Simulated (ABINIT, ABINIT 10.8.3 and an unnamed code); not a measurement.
# Excitons of CsHgF3 (Pm-3m): kernels and approximations

Wanted: excitons and ε₂ of CsHgF3 (Pm-3m), with cost.

Calculated with ABINIT 10.8.3 and the unnamed code; LDA and many-body steps on it, plane waves.

### 1. The starting structure

It takes space group Pm-3m (No. 221, cubic). The conventional cell has a = 4.570 Å, b = 4.570 Å, c = 4.570 Å, α = 90.00°, β = 90.00°, γ = 90.00°. Nearest to Cs lie 12 F at 3.23 Å. Hg has 6 F at 2.29 Å nearest. Nearest to F lie 2 Hg at 2.29 Å and 4 Cs at 3.23 Å. Farther neighbours and most contacts between anions are not listed.

The cell and positions come from the Crystallography Open Database and are kept as given unless a step says otherwise. Spin-orbit coupling is left out unless a step names it.

### 2. Empty states on the mesh, 2×2×2 mesh, 77 bands

This step: ABINIT 10.8.3; DFT, LDA, plane waves, norm-conserving pseudopotentials.

The sums over transitions need many empty states on a uniform mesh; this step solves for them.

run.abi

```
acell 3*1.0 Angstrom
rprim 
  4.570000000000 0.000000000000 0.000000000000
  0.000000000000 4.570000000000 0.000000000000
  0.000000000000 0.000000000000 4.570000000000
ntypat 3
znucl 55 80 9
natom 5
typat 1 2 3 3 3
xred 
  0.000000000000 0.000000000000 0.000000000000
  0.500000000000 0.500000000000 0.500000000000
  0.000000000000 0.500000000000 0.500000000000
  0.500000000000 0.000000000000 0.500000000000
  0.500000000000 0.500000000000 0.000000000000
pp_dirpath "pseudos"
pseudos "Cs.upf, Hg.upf, F.upf"
ecut 36
ngkpt 2 2 2
nshiftk 1
shiftk 0 0 0
kptopt 1
chksymbreak 0
iscf -2
irdden 1
istwfk *1
nband 77
nbdbuf 6
tolwfr 1e-09
nstep 60
prtvol 0
indata_prefix "in"
outdata_prefix "out"
tmpdata_prefix "tmp"
```

Started as:

```bash
$ OMP_NUM_THREADS=1 mpirun -n 4 abinit run.abi > log
```

Numbers of over 12 decimals in the logs are rounded to 6 here.

Output:

```text
.Version 10.8.3 of ABINIT. v10.8.2 released Aug 2026.

 Symmetries : space group Pm -3 m (#221); Bravais cP (primitive cubic)
[... echo of the input left out ...]
== DATASET  1 ==================================================================
-   mpi_nproc: 4, omp_nthreads: 1 (-1 if OMP is not activated)

--- !DatasetInfo
iteration_state: {dtset: 1, }
dimensions: {natom: 5, nkpt: 4, mband: 77, nsppol: 1, nspinor: 1, nspden: 1, mpw: 6704, }
cutoff_energies: {ecut:  36.0, pawecutdg:  -1.0, }
[...]
1.03716    1.04224    1.04224    1.04224    1.08890    1.08890    1.08890    1.18994
   1.20244    1.20244    1.20244    1.20724    1.20724    1.23559    1.23559    1.23559
   1.23948    1.23948    1.23948    1.27047    1.39948
 prteigrs : prtvol=0 or 1, do not print more k-points.

== END DATASET(S) ==============================================================
================================================================================

 -outvars: echo values of variables after computation  --------
            nband          77
             nkpt           4
          spgroup         221
 [... the other variables as echoed above ...]

 Calculation completed.
```

Wall time 24 s (4 MPI ranks of Intel Xeon Platinum 8375C at 2.90GHz (Ice Lake), shared host); peak memory 0.36 GiB; 93 s of CPU time.

This step gave:

```yaml
gap: 0.4452 eV
k_of_the_valence_top: 0.5, 0.5, 0
k_of_the_conduction_bottom: 0, 0, 0
least_direct_gap: 2.582 eV
k_points_computed: 4
lowest_point_of_the_top_converged_band_above_the_valence_top: 28.85 eV
```

On this mesh the gap is 0.445 eV.

The density comes from a self-consistent run that is not shown.

### 3. Screening, 2×2×2 mesh, 71 bands, screening to 98 eV

The RPA dielectric matrix is built and inverted for each q.

This step: RPA screening on LDA, plane waves, norm-conserving pseudopotentials.

run.abi: that of step 2 with these lines changed.

```diff
@@ -23,10 +23,11 @@
 chksymbreak 0
-iscf -2
-irdden 1
 istwfk *1
-nband 77
-nbdbuf 6
-tolwfr 1e-09
-nstep 60
-prtvol 0
+occopt 1
+irdwfk 1
+optdriver 3
+nband 71
+ecuteps 3.6
+inclvkb 2
+awtr 1
+symchi 1
 indata_prefix "in"
```

Output:

```text
.Version 10.8.3 of ABINIT. v10.8.2 released Aug 2026.

 Symmetries : space group Pm -3 m (#221); Bravais cP (primitive cubic)
[... echo of the input left out ...]
== DATASET  1 ==================================================================
-   mpi_nproc: 4, omp_nthreads: 1 (-1 if OMP is not activated)

--- !DatasetInfo
iteration_state: {dtset: 1, }
dimensions: {natom: 5, nkpt: 4, mband: 71, nsppol: 1, nspinor: 1, nspden: 1, mpw: 6704, }
cutoff_energies: {ecut:  36.0, pawecutdg:  -1.0, }
[...]
--------------------------------------------------------------------------------
[... chi0 elements left out ...]
 For q-point:  0.000010 0.000020 0.000030
  dielectric constant =   3.3275
  dielectric constant without local fields =   3.5549

  Average fulfillment of the sum rule on Im[epsilon] for q-point    1 :     30.24  [%]
[... wings left out ...]
  q-point number  2        q = ( 0.500000, 0.000000, 0.000000) [r.l.u.]
--------------------------------------------------------------------------------
[... chi0 elements left out ...]
  Average fulfillment of the sum rule on Im[epsilon] for q-point    2 :     39.51  [%]

 [... 2 further q-points ...]
```

Wall time 16 s (4 MPI ranks); peak memory 0.96 GiB.

Numbers from this step:

| Property | Result |
| --- | --- |
| ε∞ with local fields, on this mesh, along the program's q direction | 3.328 |
| the same without local fields | 3.555 |
| plasma frequency | 26.88 eV |
| plane waves in the screening matrix | 203 |

Local fields lower ε∞ by 6 %. On a Γ-centred mesh this coarse the value itself is usually too large, while a short band sum pulls it down.

### 4. Self-energy, 2×2×2 mesh, 71 bands, screening to 98 eV

The self-energy is evaluated for the states that the input lists, and the levels follow from it, in one-shot runs by the linearised quasiparticle equation.

This step: G0W0 on LDA, plane waves, norm-conserving pseudopotentials.

run.abi: that of step 3 with these lines changed.

```diff
@@ -26,8 +26,17 @@
 irdwfk 1
-optdriver 3
+optdriver 4
 nband 71
+gwcalctyp 0
+ecutsigx 36
+symsigma 1
+nkptgw 2
+kptgw 
+  0.5000000000 0.5000000000 0.0000000000
+  0.0000000000 0.0000000000 0.0000000000
+bdgw 
+  23 27
+  23 28
 ecuteps 3.6
-inclvkb 2
-awtr 1
-symchi 1
+irdscr 1
+ppmodel 1
 indata_prefix "in"
```

Output:

```text
.Version 10.8.3 of ABINIT. v10.8.2 released Aug 2026.

 Symmetries : space group Pm -3 m (#221); Bravais cP (primitive cubic)
[... echo of the input left out ...]
== DATASET  1 ==================================================================
-   mpi_nproc: 4, omp_nthreads: 1 (-1 if OMP is not activated)

--- !DatasetInfo
iteration_state: {dtset: 1, }
dimensions: {natom: 5, nkpt: 4, mband: 71, nsppol: 1, nspinor: 1, nspden: 1, mpw: 6704, }
cutoff_energies: {ecut:  36.0, pawecutdg:  -1.0, }
[...]
Band     E0 <VxcDFT>   SigX SigC(E0)      Z dSigC/dE  Sig(E)    E-E0       E
[...]
27   8.932  -8.337  -3.578  -2.948   0.869  -0.151  -6.764   1.573  10.505
       28   8.932  -8.337  -3.578  -2.948   0.869  -0.151  -6.764   1.573  10.505

== END DATASET(S) ==============================================================
================================================================================

 -outvars: echo values of variables after computation  --------
           etotal      0.0000000000E+00
            nband          71
             nkpt           4
          spgroup         221
 [... the other variables as echoed above ...]

 Calculation completed.
```

The job ended after 8.3 s (4 MPI ranks; peak memory 0.8 GiB; 32 s of CPU time).

This step gave:

```
G0W0 gap on the points computed              : 2.569 eV
starting gap on the mesh                     : 0.4452 eV
k of the valence top                         : 0.5, 0.5, 0
k of the conduction bottom                   : 0, 0, 0
least direct G0W0 gap on the computed points : 5.326 eV
```

The gap on the mesh goes from 0.45 eV to 2.57 eV, a correction of +2.12 eV.

The gap opens by 2.124 eV; the next steps shift the empty bands rigidly by 2.124 eV. The least direct G0W0 gap is 5.326 eV, so this shift leaves the direct transitions −0.62 eV off.

### 5. Excitons

Optical absorption needs the electron-hole interaction, solved here in a basis of vertical transitions on the mesh.

This step: Bethe-Salpeter equation on LDA with a scissors shift, plane waves, norm-conserving pseudopotentials.

run.abi: that of step 4 with these lines changed.

```diff
@@ -26,17 +26,17 @@
 irdwfk 1
-optdriver 4
-nband 71
-gwcalctyp 0
-ecutsigx 36
-symsigma 1
-nkptgw 2
-kptgw 
-  0.5000000000 0.5000000000 0.0000000000
-  0.0000000000 0.0000000000 0.0000000000
-bdgw 
-  23 27
-  23 28
+optdriver 99
+bs_calctype 1
+mbpt_sciss 2.124 eV
+bs_loband 12
+nband 27
+bs_exchange_term 1
+bs_coulomb_term 11
+bs_coupling 0
+bs_algorithm 1
+bs_freq_mesh 0 11 0.1 eV
+zcut 0.15 eV
 ecuteps 3.6
+ecutwfn 18
+inclvkb 2
 irdscr 1
-ppmodel 1
 indata_prefix "in"
```

Output:

```text
.Version 10.8.3 of ABINIT. v10.8.2 released Aug 2026.

 Symmetries : space group Pm -3 m (#221); Bravais cP (primitive cubic)
[... echo of the input left out ...]
== DATASET  1 ==================================================================
-   mpi_nproc: 4, omp_nthreads: 1 (-1 if OMP is not activated)

--- !DatasetInfo
iteration_state: {dtset: 1, }
dimensions: {natom: 5, nkpt: 4, mband: 27, nsppol: 1, nspinor: 1, nspden: 1, mpw: 2373, }
cutoff_energies: {ecut:  18.0, pawecutdg:  -1.0, }
electrons: {nelect:   5.00000000E+01, charge:   0.00000000E+00, occopt:   1.00000000E+00, tsmear:   1.00000000E-02, }

 Exciton: Calculation of dielectric properties by solving the Bethe-Salpeter equation
 in frequency domain and reciprocal space on a transitions basis set.
 Based on a program developed by L. Reining, V. Olevano, F. Sottile,
 S. Albrecht, and G. Onida. Incorporated in ABINIT by M. Giantomassi.

.Using double precision arithmetic ; gwpc =  8

[... cell and pseudopotentials left out ...]
--------------------------------------------------------------------------------

 ==== K-mesh for the wavefunctions ====
 Number of points in the irreducible wedge :     4
[... list of points left out ...]
 Together with 48 symmetry operations and time-reversal symmetry
 yields     8 points in the full Brillouin Zone.

 ==== Q-mesh for the screening function ====
 Number of points in the irreducible wedge :     4
[... list of points left out ...]
 Together with 48 symmetry operations and time-reversal symmetry
 yields     8 points in the full Brillouin Zone.

 vcoul_init : cutoff-mode = AUXILIARY_FUNCTION
 q-points for optical limit:   1
     1)      0.000010    0.000020    0.000030
 setmesh: FFT mesh size selected  =    24x   24x   24
          total number of points  =        13824

 ==== Fundamental parameters for the solution of the Bethe-Salpeter equation: ====
 Algorithm: Direct diagonalization.
 Dimension of the v, W matrices,  npweps  = 203
 Cutoff for the wavefunctions,    npwwfn  = 2373
 Number of k-points in the IBZ,   nkibz   = 4
 Highest empty band included,     nband   = 27
 === Spin UP ===
 Number of resonant transitions          224
 Lowest occupied state                   12
 Highest occupied state                  25
 Lowest unoccupied state                 26
 Highest unoccupied state                27
 Minimum frequency [eV]           Emin    =   0.00
 Maximum frequency [eV]           Emax    =  11.00
 Frequency step [eV]              dE      =   0.10
 Lorentzian broadening [eV]       eta     =   0.15
 RPA L0 with KS energies and KS wavefunctions
 Scissors operator energy [eV] =          2.12
 Local fields effects (v term) included
 Excitonic effects (W term) included
 Full W_GG' included
 W is read from an external SCR file
 Resonant-only calculation (Hermitian case)

 Calculating epsilon_Macro(q-->0,w), along the following directions:
 q = (  1.374470  0.000000  0.000000) [r.l.u.]
 q = (  0.000000  1.374470  0.000000) [r.l.u.]
 q = (  0.000000  0.000000  1.374470) [r.l.u.]
 q = (  1.374470  0.000000  0.000000) [r.l.u.]
 q = (  0.000000  1.374470  0.000000) [r.l.u.]
 q = (  0.000000  0.000000  1.374470) [r.l.u.]
 Number of electrons calculated from density =   49.9415; Expected =   50.0000
 average of density, n =  0.077538
 r_s =    1.4548
 omega_plasma =   26.8605 [eV]

. Writing resonant excitonic Hamiltonian on file out_BSR; file size=   0.00 [Gb].
 Direct diagonalization of the resonant excitonic Hamiltonian, Matrix size= 224
. Using LAPACK sequential version.
 Excitonic eigenvalues in eV up to n=   32
   3.46502   3.46509   3.46538   3.72841   3.72857   3.72899   5.03968   5.05395
   5.05397   5.07877   5.08028   5.08115   5.40292   5.40294   5.41865   5.41869
   5.41873   5.60157   5.60159   5.60168   5.70116   5.70118   5.70120   6.06785
   6.18095   6.18098   6.39455   6.39523   6.39624   6.41141   6.41219   6.41285

 First excitonic eigenvalue=    3.47 [eV]
 Last  excitonic eigenvalue=   14.92 [eV]

 GW  direct gap       4.71  0.00 [eV]
 EXC direct gap       3.47  0.00 [eV]
 EXC binding energy   1.24  0.00 [eV]

 Excitonic eigenvalues up to the GW energy gap [eV]
  1 (  3.47  0.00)
  2 (  3.47  0.00)
  3 (  3.47  0.00)
  4 (  3.73  0.00)
  5 (  3.73  0.00)
  6 (  3.73  0.00)

 Macroscopic dielectric function:
 omega [eV] <KS_RPA_nlf>  <GW_RPA_nlf>  <BSE>
   0.0000   2.1952   0.0000   1.7608   0.0000   2.0033   0.0000
   0.1000   2.1964   0.0035   1.7611   0.0007   2.0039   0.0017
   0.2000   2.1998   0.0070   1.7617   0.0013   2.0056   0.0034
   0.3000   2.2056   0.0106   1.7628   0.0020   2.0084   0.0052
   0.4000   2.2139   0.0145   1.7644   0.0027   2.0124   0.0069
   0.5000   2.2247   0.0185   1.7664   0.0034   2.0176   0.0088
   0.6000   2.2384   0.0229   1.7689   0.0041   2.0241   0.0107
   0.7000   2.2550   0.0278   1.7719   0.0049   2.0318   0.0128
   0.8000   2.2750   0.0332   1.7754   0.0056   2.0410   0.0149
   0.9000   2.2987   0.0393   1.7794   0.0064   2.0516   0.0172

 Writing KS-RPA macroscopic dielectric function without local fields to file: out_RPA_NLF_MDF
 Writing GW-RPA macroscopic dielectric function without local fields to file: out_GW_NLF_MDF
 Writing EXC Macroscopic dielectric function to file: out_EXC_MDF

== END DATASET(S) ==============================================================
================================================================================

 -outvars: echo values of variables after computation  --------
           etotal      0.0000000000E+00
            nband          27
             nkpt           4
          spgroup         221
 [... the other variables as echoed above ...]

 Calculation completed.
```

Elapsed: 11 s, on 4 MPI ranks; peak memory 0.45 GiB.

This step gave:

```yaml
direct_gap_of_the_transition_levels: 4.706 eV
transitions_in_the_window: 224
first_strong_exciton_over_a_fiftieth_of_the_strongest_listed: 3.465 eV
lowest_state: 3.465 eV
binding_of_the_lowest_state_below_the_direct_gap: 1.241 eV
coulomb_term_of_one_mesh_cell: 1.345 eV
```

The binding is 0.92 times the screened Coulomb term of one mesh cell (1.34 eV), so it is not shown settled.

The lowest state lies at 3.465 eV, 1.241 eV under the direct gap.

Lines within 3 meV are set at the lowest of them, and the highest group, which the list may cut short, is left out. Lines of the exciton spectrum (strongest = 100):

```csv
position (eV),lines merged,"oscillator strength, relative"
3.465,3,100
3.728,3,0.0
5.040,1,0.0
5.054,2,0.0
5.079,3,46
5.403,2,0.0
```

Mean over the three Cartesian directions of q; broadening 0.15 eV; transition window only. Limits: finite bands, cutoff and mesh; d shell near the gap, gap tends to lie low; no spin-orbit coupling; coarse k mesh; exciton not shown settled in the k mesh. The ε₂ by photon energy; read off at these points:

```csv
photon energy (eV),BSE,no electron-hole interaction,"Kohn-Sham, no shift"
0.00,0,0,0
0.30,0.00513,0.002,0.0106
0.60,0.0107,0.00413,0.0229
0.90,0.0172,0.00643,0.0393
1.20,0.0255,0.009,0.0643
1.50,0.0367,0.0120,0.109
1.80,0.0533,0.0157,0.208
2.10,0.0805,0.0205,0.513
2.40,0.131,0.0269,2.32
2.70,0.247,0.0359,3.55
2.90,0.434,0.0442,1.08
3.20,1.57,0.0628,0.381
3.50,6.09,0.0957,0.274
3.80,1.11,0.164,0.431
4.10,0.411,0.344,1.97
4.40,0.306,1.12,0.972
4.70,0.501,5.71,0.284
5.00,2.36,1.22,0.195
5.10,2.96,0.769,0.204
5.30,1.00,0.407,0.318
5.60,0.301,0.278,0.877
5.90,0.206,0.404,0.898
6.20,0.357,1.71,0.48
6.50,0.709,1.13,0.444
6.80,0.848,0.305,0.813
7.10,0.365,0.198,1.12
7.40,0.469,0.295,0.382
7.70,1.18,0.912,0.781
7.80,1.65,0.718,1.23
8.00,0.664,0.870,1.67
8.20,0.324,0.556,0.601
8.50,0.425,0.602,0.241
8.80,1.44,0.484,0.44
9.10,0.442,1.77,0.184
9.40,0.170,0.483,0.102
9.70,0.226,0.475,0.115
10.00,0.204,1.52,0.247
10.30,0.0950,0.686,0.730
10.60,0.104,0.247,1.56
10.90,0.202,0.406,0.344
```

### 6. Triplet (no exchange term)

run.abi: that of step 5 with these lines changed.

```diff
@@ -29,5 +29,5 @@
 mbpt_sciss 2.124 eV
-bs_loband 12
+bs_loband 18
 nband 27
-bs_exchange_term 1
+bs_exchange_term 0
 bs_coulomb_term 11
@@ -35,3 +35,3 @@
 bs_algorithm 1
-bs_freq_mesh 0 11 0.1 eV
+bs_freq_mesh 0 9 0.05 eV
 zcut 0.15 eV
```

Output:

```text
.Version 10.8.3 of ABINIT. v10.8.2 released Aug 2026.

 Symmetries : space group Pm -3 m (#221); Bravais cP (primitive cubic)
[... echo of the input left out ...]
== DATASET  1 ==================================================================
-   mpi_nproc: 4, omp_nthreads: 1 (-1 if OMP is not activated)

--- !DatasetInfo
iteration_state: {dtset: 1, }
dimensions: {natom: 5, nkpt: 4, mband: 27, nsppol: 1, nspinor: 1, nspden: 1, mpw: 2373, }
cutoff_energies: {ecut:  18.0, pawecutdg:  -1.0, }
electrons: {nelect:   5.00000000E+01, charge:   0.00000000E+00, occopt:   1.00000000E+00, tsmear:   1.00000000E-02, }

 Exciton: Calculation of dielectric properties by solving the Bethe-Salpeter equation
 in frequency domain and reciprocal space on a transitions basis set.
 Based on a program developed by L. Reining, V. Olevano, F. Sottile,
 S. Albrecht, and G. Onida. Incorporated in ABINIT by M. Giantomassi.

.Using double precision arithmetic ; gwpc =  8

[... cell and pseudopotentials left out ...]
--------------------------------------------------------------------------------

 ==== K-mesh for the wavefunctions ====
 Number of points in the irreducible wedge :     4
[... list of points left out ...]
 Together with 48 symmetry operations and time-reversal symmetry
 yields     8 points in the full Brillouin Zone.

 ==== Q-mesh for the screening function ====
 Number of points in the irreducible wedge :     4
[... list of points left out ...]
 Together with 48 symmetry operations and time-reversal symmetry
 yields     8 points in the full Brillouin Zone.

 vcoul_init : cutoff-mode = AUXILIARY_FUNCTION
 q-points for optical limit:   1
     1)      0.000010    0.000020    0.000030
 setmesh: FFT mesh size selected  =    24x   24x   24
          total number of points  =        13824
[...]
average of density, n =  0.077538
 r_s =    1.4548
 omega_plasma =   26.8605 [eV]

. Writing resonant excitonic Hamiltonian on file out_BSR; file size=   0.00 [Gb].
 Direct diagonalization of the resonant excitonic Hamiltonian, Matrix size= 128
. Using LAPACK sequential version.
 Excitonic eigenvalues in eV up to n=   32
   3.44207   3.44216   3.44287   3.70704   3.70723   3.70782   4.46367   4.46370
   5.03840   5.03887   5.03969   5.46182   5.46190   5.46192   5.56620   5.56621
   5.56631   5.79399   5.86067   5.86070   6.24412   6.24413   6.37588   6.37630
   6.37777   6.39458   6.39483   6.39530   6.59139   6.59145   6.59160   6.80387

 First excitonic eigenvalue=    3.44 [eV]
 Last  excitonic eigenvalue=   11.88 [eV]

 GW  direct gap       4.71  0.00 [eV]
 EXC direct gap       3.44  0.00 [eV]
 EXC binding energy   1.26  0.00 [eV]

 Excitonic eigenvalues up to the GW energy gap [eV]
  1 (  3.44  0.00)
  2 (  3.44  0.00)
  3 (  3.44  0.00)
[...]
7 (  4.46  0.00)
  8 (  4.46  0.00)

 Macroscopic dielectric function:
 omega [eV] <KS_RPA_nlf>  <GW_RPA_nlf>  <BSE>
   0.0000   1.9444   0.0000   1.5672   0.0000   1.7672   0.0000
   0.0500   1.9447   0.0016   1.5672   0.0003   1.7673   0.0008
   0.1000   1.9455   0.0033   1.5674   0.0006   1.7677   0.0016
[...]
0.4000   1.9621   0.0137   1.5704   0.0024   1.7755   0.0064
   0.4500   1.9669   0.0156   1.5712   0.0027   1.7778   0.0072

 Writing KS-RPA macroscopic dielectric function without local fields to file: out_RPA_NLF_MDF
 Writing GW-RPA macroscopic dielectric function without local fields to file: out_GW_NLF_MDF
 Writing EXC Macroscopic dielectric function to file: out_EXC_MDF

== END DATASET(S) ==============================================================
================================================================================

 -outvars: echo values of variables after computation  --------
           etotal      0.0000000000E+00
            nband          27
             nkpt           4
          spgroup         221
 [... the other variables as echoed above ...]

 Calculation completed.
```

It took 6.7 s on 4 MPI ranks; peak memory 0.44 GiB; 26 s of CPU time.

The lowest triplet lies at 3.442 eV; without spin-orbit coupling triplets are dark, so no spectrum is read.

(Continued in part 2 of 3.)

[Paths, hosts, dates, memory and timing lines, banners, echoed tables and standing remarks are left out of the program output.]

[Logs are printed without paths, hosts, clocks, repeated set-up lines and the standing remarks that a program may print on its own settings, such as how far it seeks lower states.]

[Runs of the session that timed out or met a known fault of the program may be left out.]

[Hosts, paths, dates, database ids (printed as entryN), source tags and the programs' standing remarks are cut or masked in the printed files.]

[G0W0 gaps are taken among the corrected bands and points alone; a level outside them can change the order at an edge.]

[Where the unnamed code stands beside ABINIT at settings called matched, ABINIT's density can come from a denser mesh and the files from another edition; pairs whose starting gaps differed by over 0.03 eV were left out, so agreement reads better than it is.]
